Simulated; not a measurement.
# PtS2 (P-3m1): mode 8 A2u against volume, fitted and tested on a withheld row

System: PtS2 (P-3m1), 2 S and 1 Pt in the cell. From the study “Phonons of PtS2 (P-3m1) against volume”.

Method: DFT PBE+D3(BJ), scalar-relativistic, plane waves, PAW; PAW set soft_1. Settings shared by all rows: cutoff 420 eV. These are harmonic frequencies at zero temperature: anharmonic shifts, linewidths and thermal expansion are left out. Spin-orbit coupling is left out, which can matter for the heavy elements here. Only the zone centre was solved, so an instability at another wavevector cannot show here.

Each mode is tracked from rest by its pattern, and modes that stay within 0.3 cm⁻¹ of each other stand once; shape and atoms are relaxed in each cell where symmetry leaves them free.

The table, with one value held back:

| volume (Å³/atom) | mode 8 A2u (cm⁻¹) |
| --- | --- |
| 15.557 | 331.14 |
| 15.902 | 327.51 |
| 16.248 | 325.15 |
| 16.594 | 323.00 |
| 16.939 | 321.23 |
| 17.112 | 320.51 |
| 17.285 | 320.22 |
| 17.631 | 319.31 |
| 17.977 | 318.66 |
| 18.322 | ? |

Q: What mode 8 A2u should the row at volume = 18.322 Å³/atom hold? Fit a suitable law to the other rows.

**Law.** A mode obeys ln ω = const − γ ln V where its Grüneisen parameter γ is constant; over this range γ drifts, so a cubic in u = ln(V/17.112) is fitted. In symbols, ln ω = c0 + c1 u + c2 u² + c3 u³, with mode 8 A2u in cm⁻¹.

**Fit.** Least squares on 9 rows gives c0 = 5.77043, c1 = -0.18373, c2 = 1.29988 and c3 = -2.99931.

| volume (Å³/atom) | ln ω | computed | fit | computed − fit |
| --- | --- | --- | --- | --- |
| 15.557 | 5.8025 | 331.14 | 331.068 | 0.072 |
| 15.902 | 5.7915 | 327.51 | 327.693 | -0.183 |
| 16.248 | 5.7843 | 325.15 | 325.010 | 0.140 |
| 16.594 | 5.7777 | 323.00 | 322.916 | 0.084 |
| 16.939 | 5.7722 | 321.23 | 321.319 | -0.089 |
| 17.112 | 5.7699 | 320.51 | 320.676 | -0.166 |
| 17.285 | 5.7690 | 320.22 | 320.125 | 0.095 |
| 17.631 | 5.7662 | 319.31 | 319.265 | 0.045 |
| 17.977 | 5.7641 | 318.66 | 318.675 | -0.015 |

At u = 0 the slope gives γ = −c1 = 0.184, and γ changes by −2 c2 = -2.6 per unit of ln V.

**Prediction.** At volume = 18.322 Å³/atom, the fit gives ln ω = 5.7630, so the law predicts 318.298 cm⁻¹. The computed value is 318.23 cm⁻¹, 0.068 below the prediction (under 0.1 % of it). The row lies beyond the fitted rows, so this is an extrapolation.

Measured cost of this study's runs, whether or not they are used above (PBE+D3(BJ), PtS2, 3 atoms, cutoff 420 eV), all on 4 threads of AMD EPYC 7B13 (Zen 3), shared host:

| run | k-mesh | runs | wall time |
| --- | --- | --- | --- |
| cell relaxation | 6×6×4 | 1 | 2.7 s |
| cell relaxation | 12×12×8 | 11 | 3.8 to 13 s each |
| DFPT phonons | 12×12×8 | 10 | 24 to 29 s each |

[Hosts, paths, dates, database ids (printed as entryN), source tags and the programs' standing remarks are cut or masked in the printed files.]
